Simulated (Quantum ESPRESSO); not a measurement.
# Monolayer H-MoTe2, strain -1 %: surface electronic structure, part 4 of 5

Aim: the bands that angle-resolved photoemission would see on monolayer H-MoTe2, strain -1 %, and the vacuum level. Spin–orbit coupling is left out of the bands unless a step names it.

Quantum ESPRESSO 7.5; DFT, PBEsol, plane waves, ultrasoft GBRV pseudopotentials, scalar-relativistic.

So far, gap on the k-mesh (eV): step 3 (relaxation) 1.22; step 4 (self-consistent run) 1.22.

### Step 6. Bands by layer

The bands are solved at chosen points on the fixed potential, and their plane-wave coefficients give each state's share by layer.

File bands.in:

```
&control
  calculation = 'bands'
  prefix = 'pes'
  outdir = './tmp'
  pseudo_dir = './pp'
  verbosity = 'high'
/
&system
  ibrav = 0
  nat = 3
  ntyp = 2
  ecutwfc = 40.0
  ecutrho = 200.0
  occupations = 'smearing'
  nbnd = 21
  smearing = 'fd'
  degauss = 0.00147
/
&electrons
  conv_thr = 1.8e-08
  mixing_beta = 0.3
  electron_maxstep = 120
  mixing_mode = 'local-TF'
  diago_full_acc = .true.
/
ATOMIC_SPECIES
Te 127.6000 te_pbesol_v1.uspp.F.UPF
Mo 95.9500 mo_pbesol_v1.uspp.F.UPF
CELL_PARAMETERS angstrom
 3.483017930 0.000000000 0.000000000
 -1.741508960 3.016380600 0.000000000
 0.000000000 0.000000000 18.605188100
ATOMIC_POSITIONS crystal
Te 0.666666670 0.333333330 0.597263570
Mo 0.333333330 0.666666670 0.500000000
Te 0.666666670 0.333333330 0.402736430
K_POINTS crystal
48
 0.33333333 0.33333333 0.00000000 1
 0.31666667 0.31666667 0.00000000 1
 0.30000000 0.30000000 0.00000000 1
 0.28333333 0.28333333 0.00000000 1
 0.26666667 0.26666667 0.00000000 1
 0.25000000 0.25000000 0.00000000 1
 ! [... 40 more points ...]
 0.36666667 0.26666667 0.00000000 1
 0.35000000 0.30000000 0.00000000 1
```

Started as:

```
OMP_NUM_THREADS=1 mpirun -n 4 pw.x -nk 4 -in bands.in > bands.out
```

What it wrote:

```text
[banner, memory and clock lines left out]
Program PWSCF v.7.5 starts

          URL

     Atomic positions and unit cell read from directory:
     ./tmp/pes.save/

     Message from routine setup:
     using ibrav=0 with symmetry is DISCOURAGED, use correct ibrav instead

     G-vector sticks info

     bravais-lattice index     =            0
     lattice parameter (alat)  =       6.5819  a.u.
     unit-cell volume          =    1319.0842 (a.u.)^3
     number of atoms/cell      =            3
     number of atomic types    =            2
     number of electrons       =        26.00
     number of Kohn-Sham states=           21
     kinetic-energy cutoff     =      40.0000  Ry
     charge density cutoff     =     200.0000  Ry
     Exchange-correlation= SLA  PW   PSX  PSC
                           (   1   4  10   8   0   0   0)

     celldm(1)=   6.581950  celldm(2)=   0.000000  celldm(3)=   0.000000
     celldm(4)=   0.000000  celldm(5)=   0.000000  celldm(6)=   0.000000

     crystal axes: (cart. coord. in units of alat)
               a(1) = (   1.000000   0.000000   0.000000 )
               a(2) = (  -0.500000   0.866025   0.000000 )
               a(3) = (   0.000000   0.000000   5.341686 )

     reciprocal axes: (cart. coord. in units 2 pi/alat)
               b(1) = (  1.000000  0.577351 -0.000000 )
               b(2) = (  0.000000  1.154701  0.000000 )
               b(3) = (  0.000000 -0.000000  0.187207 )

     PseudoPot. # 1 for Te read from file:
     ./pp/te_pbesol_v1.uspp.F.UPF
     Pseudo is Ultrasoft + core correction, Zval =  6.0
     Generated by new atomic code, or converted to UPF format
     Using radial grid of  891 points,  5 beta functions with:
                l(1) =   0
                l(2) =   0
                l(3) =   1
                l(4) =   1
                l(5) =   2
     Q(r) pseudized with  6 coefficients,  rinner =    1.800   1.800   1.800
                                                       1.800   1.800

     PseudoPot. # 2 for Mo read from file:
     ./pp/mo_pbesol_v1.uspp.F.UPF
     Pseudo is Ultrasoft + core correction, Zval = 14.0
     Generated by new atomic code, or converted to UPF format
     Using radial grid of  889 points,  6 beta functions with:
                l(1) =   0
                l(2) =   0
                l(3) =   1
                l(4) =   1
                l(5) =   2
                l(6) =   2
     Q(r) pseudized with  6 coefficients,  rinner =    1.000   1.000   1.000
                                                       1.000   1.000

     atomic species   valence    mass     pseudopotential
     Te                6.00   127.60000     Te( 1.00)
     Mo               14.00    95.95000     Mo( 1.00)

     12 Sym. Ops. (no inversion) found

                                    s                        frac. trans.

      isym =  1     identity

 cryst.   s( 1) = (     1          0          0      )
                  (     0          1          0      )
                  (     0          0          1      )

 cart.    s( 1) = (  1.0000000  0.0000000  0.0000000 )
                  (  0.0000000  1.0000000  0.0000000 )
                  (  0.0000000  0.0000000  1.0000000 )

      isym =  2     180 deg rotation - cart. axis [0,1,0]

 cryst.   s( 2) = (    -1          0          0      )
                  (     1          1          0      )
                  (     0          0         -1      )

 cart.    s( 2) = ( -1.0000000  0.0000000  0.0000000 )
                  (  0.0000000  1.0000000  0.0000000 )
                  (  0.0000000  0.0000000 -1.0000000 )

      isym =  3     120 deg rotation - cryst. axis [0,0,1]

 cryst.   s( 3) = (     0          1          0      )
                  (    -1         -1          0      )
                  (     0          0          1      )

 cart.    s( 3) = ( -0.5000000 -0.8660258  0.0000000 )
                  (  0.8660250 -0.5000000  0.0000000 )
                  (  0.0000000  0.0000000  1.0000000 )

      isym =  4     120 deg rotation - cryst. axis [0,0,-1]

 cryst.   s( 4) = (    -1         -1          0      )
                  (     1          0          0      )
                  (     0          0          1      )

 cart.    s( 4) = ( -0.5000000  0.8660258  0.0000000 )
                  ( -0.8660250 -0.5000000  0.0000000 )
                  (  0.0000000  0.0000000  1.0000000 )

      isym =  5     180 deg rotation - cryst. axis [1,-1,0]

 cryst.   s( 5) = (     0         -1          0      )
[...]
cart.    s( 5) = (  0.5000000 -0.8660258  0.0000000 )
[...]
isym =  6     180 deg rotation - cryst. axis [2,1,0]

 cryst.   s( 6) = (     1          1          0      )
[...]
cart.    s( 6) = (  0.5000000  0.8660258  0.0000000 )
[...]
isym =  7     inv. 180 deg rotation - cart. axis [0,0,1]

 cryst.   s( 7) = (     1          0          0      )
[...]
cart.    s( 7) = (  1.0000000  0.0000000  0.0000000 )
[...]
isym =  8     inv. 180 deg rotation - cart. axis [1,0,0]

 cryst.   s( 8) = (    -1          0          0      )
[...]
cart.    s( 8) = ( -1.0000000  0.0000000  0.0000000 )
[...]
isym =  9     inv.  60 deg rotation - cryst. axis [0,0,1]

 cryst.   s( 9) = (    -1         -1          0      )
[...]
cart.    s( 9) = ( -0.5000000  0.8660258  0.0000000 )
[...]
isym = 10     inv.  60 deg rotation - cryst. axis [0,0,-1]

 cryst.   s(10) = (     0          1          0      )
[...]
cart.    s(10) = ( -0.5000000 -0.8660258  0.0000000 )
[...]
isym = 11     inv. 180 deg rotation - cryst. axis [0,1,0]

 cryst.   s(11) = (     1          1          0      )
                  (     0         -1          0      )
                  (     0          0          1      )

 cart.    s(11) = (  0.5000000  0.8660258  0.0000000 )
                  (  0.8660250 -0.5000000  0.0000000 )
                  (  0.0000000  0.0000000  1.0000000 )

      isym = 12     inv. 180 deg rotation - cryst. axis [1,1,0]

 cryst.   s(12) = (     0         -1          0      )
                  (    -1          0          0      )
                  (     0          0          1      )

 cart.    s(12) = (  0.5000000 -0.8660258  0.0000000 )
                  ( -0.8660250 -0.5000000  0.0000000 )
                  (  0.0000000  0.0000000  1.0000000 )

   Cartesian axes

     site n.     atom                  positions (alat units)
         1        Te     tau(   1) = (   0.5000000   0.2886750   3.1903944  )
[...]
k(   10) = (   0.1833333   0.3175428   0.0000000), wk =   0.0416667
        k(   11) = (   0.1666667   0.2886753   0.0000000), wk =   0.0416667
        k(   12) = (   0.1500000   0.2598077   0.0000000), wk =   0.0416667
        k(   13) = (   0.1333333   0.2309402   0.0000000), wk =   0.0416667
        k(   14) = (   0.1166667   0.2020727   0.0000000), wk =   0.0416667
        k(   15) = (   0.1000000   0.1732052   0.0000000), wk =   0.0416667
        k(   16) = (   0.0833333   0.1443376   0.0000000), wk =   0.0416667
[...]
cryst. coord.
[...]
k(   41) = (   0.4666667   0.0666667   0.0000000), wk =   0.0416667
        k(   42) = (   0.4500000   0.1000000   0.0000000), wk =   0.0416667
        k(   43) = (   0.4333333   0.1333333   0.0000000), wk =   0.0416667
        k(   44) = (   0.4166667   0.1666667   0.0000000), wk =   0.0416667
        k(   45) = (   0.4000000   0.2000000   0.0000000), wk =   0.0416667
        k(   46) = (   0.3833333   0.2333333   0.0000000), wk =   0.0416667
        k(   47) = (   0.3666667   0.2666667   0.0000000), wk =   0.0416667
        k(   48) = (   0.3500000   0.3000000   0.0000000), wk =   0.0416667

     Dense  grid:    63009 G-vectors     FFT dimensions: (  30,  30, 160)

     Smooth grid:    45135 G-vectors     FFT dimensions: (  27,  27, 144)

     Dynamical RAM for                 wfc:       1.81 MB

     Dynamical RAM for     wfc (w. buffer):       1.81 MB

     Dynamical RAM for           str. fact:       1.92 MB

     Dynamical RAM for           local pot:       0.00 MB

     Dynamical RAM for          nlocal pot:       3.78 MB

     Dynamical RAM for                qrad:       2.27 MB

     Dynamical RAM for          rho,v,vnew:       6.18 MB

     Dynamical RAM for           G-vectors:       3.95 MB

     Dynamical RAM for          h,s,v(r/c):       0.08 MB

     Dynamical RAM for          <psi|beta>:       0.01 MB

     Dynamical RAM for                 psi:       3.61 MB

     Dynamical RAM for                hpsi:       3.61 MB

     Dynamical RAM for                spsi:       3.61 MB

     Dynamical RAM for      wfcinit/wfcrot:       3.62 MB

     Dynamical RAM for           addusdens:      45.91 MB

     The potential is recalculated from file :
     ./tmp/pes.save/charge-density

     negative rho (up, down):  2.220E-03 0.000E+00
     Starting wfcs are   21 randomized atomic wfcs

     Band Structure Calculation
     Davidson diagonalization with overlap

     Computing kpt #:     1  of    12 on this pool

     Computing kpt #:     2  of    12 on this pool

     Computing kpt #:     3  of    12 on this pool

     Computing kpt #:     4  of    12 on this pool

     Computing kpt #:     5  of    12 on this pool

     Computing kpt #:     6  of    12 on this pool

     Computing kpt #:     7  of    12 on this pool

     Computing kpt #:     8  of    12 on this pool

     Computing kpt #:     9  of    12 on this pool

     Computing kpt #:    10  of    12 on this pool

     Computing kpt #:    11  of    12 on this pool

     Computing kpt #:    12  of    12 on this pool

     ethr =  6.92E-11,  avg # of iterations = 54.9

     End of band structure calculation

          k = 0.3333 0.5774 0.0000 (  5604 PWs)   bands (ev):

   -59.8385 -34.0285 -34.0074 -33.9890  -9.6268  -9.4488  -3.9885  -3.8328
    -3.2569  -2.3881  -2.2265  -1.0777   0.7531   1.9742   2.5006   3.4098
     5.0174   5.8248   5.8667   8.0665   9.2148

          k = 0.3167 0.5485 0.0000 (  5636 PWs)   bands (ev):

   -59.8385 -34.0286 -34.0095 -33.9861  -9.6413  -9.4591  -3.9779  -3.9002
    -3.1555  -2.3806  -2.2257  -1.0656   0.7324   1.9973   2.5175   3.3658
     4.9922   5.7020   6.0686   8.0341   9.1097

          k = 0.3000 0.5196 0.0000 (  5625 PWs)   bands (ev):

   -59.8387 -34.0291 -34.0131 -33.9800  -9.6882  -9.4917  -4.0063  -3.9388
    -2.9428  -2.3634  -2.2278  -1.0258   0.6743   2.0595   2.5616   3.2369
     4.9199   5.6911   6.3187   7.9596   8.7826

          k = 0.2833 0.4907 0.0000 (  5627 PWs)   bands (ev):

   -59.8390 -34.0298 -34.0158 -33.9729  -9.7705  -9.5480  -4.0740  -3.8624
    -2.6986  -2.3417  -2.2327  -0.9562   0.5941   2.1389   2.6222   3.0497
     4.8112   5.7916   6.5991   7.8717   8.4032

          k = 0.2667 0.4619 0.0000 (  5631 PWs)   bands (ev):

   -59.8394 -34.0310 -34.0168 -33.9654  -9.8876  -9.6273  -4.0840  -3.7442
    -2.4827  -2.3165  -2.2089  -0.8596   0.5109   2.2043   2.6884   2.8478
     4.6822   5.9753   6.9024   7.7745   8.0346

          k = 0.2500 0.4330 0.0000 (  5647 PWs)   bands (ev):

   -59.8399 -34.0324 -34.0158 -33.9579 -10.0357  -9.7273  -4.0353  -3.5832
    -2.4254  -2.2856  -2.0399  -0.7420   0.4394   2.2160   2.6843   2.7487
     4.5517   6.2187   7.1767   7.6509   7.7406

          k = 0.2333 0.4041 0.0000 (  5661 PWs)   bands (ev):

   -59.8406 -34.0343 -34.0127 -33.9506 -10.2087  -9.8440  -3.9356  -3.3823
    -2.4795  -2.2446  -1.7805  -0.6115   0.3863   2.1448   2.6045   2.7921
     4.4377   6.4973   7.1637   7.4809   7.7404

          k = 0.2167 0.3753 0.0000 (  5659 PWs)   bands (ev):

   -59.8413 -34.0364 -34.0076 -33.9435 -10.3989  -9.9729  -3.7989  -3.1476
    -2.5662  -2.1884  -1.5100  -0.4767   0.3476   2.0373   2.5850   2.8102
     4.3547   6.6925   7.0303   7.2633   7.7088

          k = 0.2000 0.3464 0.0000 (  5643 PWs)   bands (ev):

[...]
4.3084   6.5120   7.0161   7.2735   7.4797

          k = 0.1833 0.3175 0.0000 (  5635 PWs)   bands (ev):

[...]
4.2939   6.2494   6.7592   7.2153   7.6388

          k = 0.1667 0.2887 0.0000 (  5631 PWs)   bands (ev):

[...]
4.2986   5.9947   6.5058   6.9773   7.9898

          k = 0.1500 0.2598 0.0000 (  5635 PWs)   bands (ev):

[...]
4.3075   5.7585   6.2641   6.7566   8.2935

          k = 0.1333 0.2309 0.0000 (  5633 PWs)   bands (ev):

[...]
4.3081   5.5440   6.0390   6.5563   8.1622

          k = 0.1167 0.2021 0.0000 (  5651 PWs)   bands (ev):

[...]
4.2929   5.3525   5.8340   6.3770   7.9916

          k = 0.1000 0.1732 0.0000 (  5649 PWs)   bands (ev):

[...]
4.2598   5.1847   5.6522   6.2186   7.8326

          k = 0.0833 0.1443 0.0000 (  5663 PWs)   bands (ev):

[...]
4.2119   5.0409   5.4957   6.0809   7.6919

[...]
k = 0.4667 0.3464 0.0000 (  5604 PWs)   bands (ev):

[...]
4.1585   4.7667   7.1704   7.5478   7.5915

          k = 0.4500 0.3753 0.0000 (  5612 PWs)   bands (ev):

[...]
4.2471   4.8533   7.4577   7.8474   7.8821

          k = 0.4333 0.4041 0.0000 (  5622 PWs)   bands (ev):

[...]
4.3785   4.9539   7.5528   8.0913   8.3273

          k = 0.4167 0.4330 0.0000 (  5618 PWs)   bands (ev):

[...]
4.5255   5.0649   7.6378   7.8684   8.3392

          k = 0.4000 0.4619 0.0000 (  5628 PWs)   bands (ev):

   -59.8390 -34.0300 -34.0260 -33.9616  -9.7678  -9.5551  -4.4156  -3.9680
    -2.6289  -2.1703  -1.7919  -0.9952   0.5985   2.1908   2.8840   3.0134
     4.6741   5.1872   7.3833   7.7330   8.5428

          k = 0.3833 0.4907 0.0000 (  5620 PWs)   bands (ev):

   -59.8388 -34.0294 -34.0206 -33.9704  -9.7165  -9.5157  -4.2521  -3.9647
    -2.7216  -2.2704  -2.0609  -1.0189   0.6419   2.1207   2.7065   3.1503
     4.8102   5.3235   6.9091   7.8383   8.7501

          k = 0.3667 0.5196 0.0000 (  5616 PWs)   bands (ev):

   -59.8387 -34.0289 -34.0150 -33.9788  -9.6714  -9.4817  -4.0771  -3.9709
    -2.9232  -2.3399  -2.1861  -1.0457   0.6919   2.0506   2.5869   3.2764
     4.9203   5.4766   6.4772   7.9448   8.9590

          k = 0.3500 0.5485 0.0000 (  5620 PWs)   bands (ev):

   -59.8385 -34.0286 -34.0098 -33.9859  -9.6392  -9.4578  -3.9821  -3.9129
    -3.1485  -2.3775  -2.2213  -1.0682   0.7350   1.9958   2.5207   3.3718
     4.9923   5.6491   6.1135   8.0317   9.1486

     XML data file, pseudopotentials, collected wavefunctions

                                        0.00s GPU  (     602 calls)
```

Run time: 59 s. Hardware: 4 MPI ranks of Intel Xeon at 2.50GHz (Skylake/Cascade Lake), shared host; 3.8 min of CPU time.

A(k,E), total over k along the path and E. Zero: valence-band maximum.

Ten even steps from '0' (0.02 eV⁻¹) to '9' (4.79 eV⁻¹), each cell a mean:
```
122210011234543211122245333321
000122222358995322111234531000
100000001364346421012211121011
222111124530002545421000013322
234555554100000132233333333332
333333320000000002233322222333
100001000000000000000000000001
100000000000000000000000000011
222221111111111100001233222222
000113455567776654443233200000
000222234543334566543211220000
222112213357775212343333344222
100121233542123531012333322111
334533344100000134100000123443
345444420000000002422222223333
321132100000000000143111000123
322322221000000012222210001113
443210001221112221012122223444
000000000001211000000222222100
000000000000000000000011100000
000000000000000000000000000000
000000000000000000000000000000
```
Columns: k along the path (Å⁻¹) from 0 to 2.85; rows upwards: E (eV) from -7.15 to 4.16.

[end of part 4 of 5]

[Logs are printed without paths, hosts, clocks, repeated set-up lines and the standing remarks that a program may print on its own settings, such as how far it seeks lower states.]

[Hosts, paths, dates, database ids (printed as entryN), source tags and the programs' standing remarks are cut or masked in the printed files.]

[Maps of the electrostatic potential energy from the unnamed code leave out the sawtooth potential of an applied field or a dipole correction, so their vacuum need not be flat; work functions include it.]
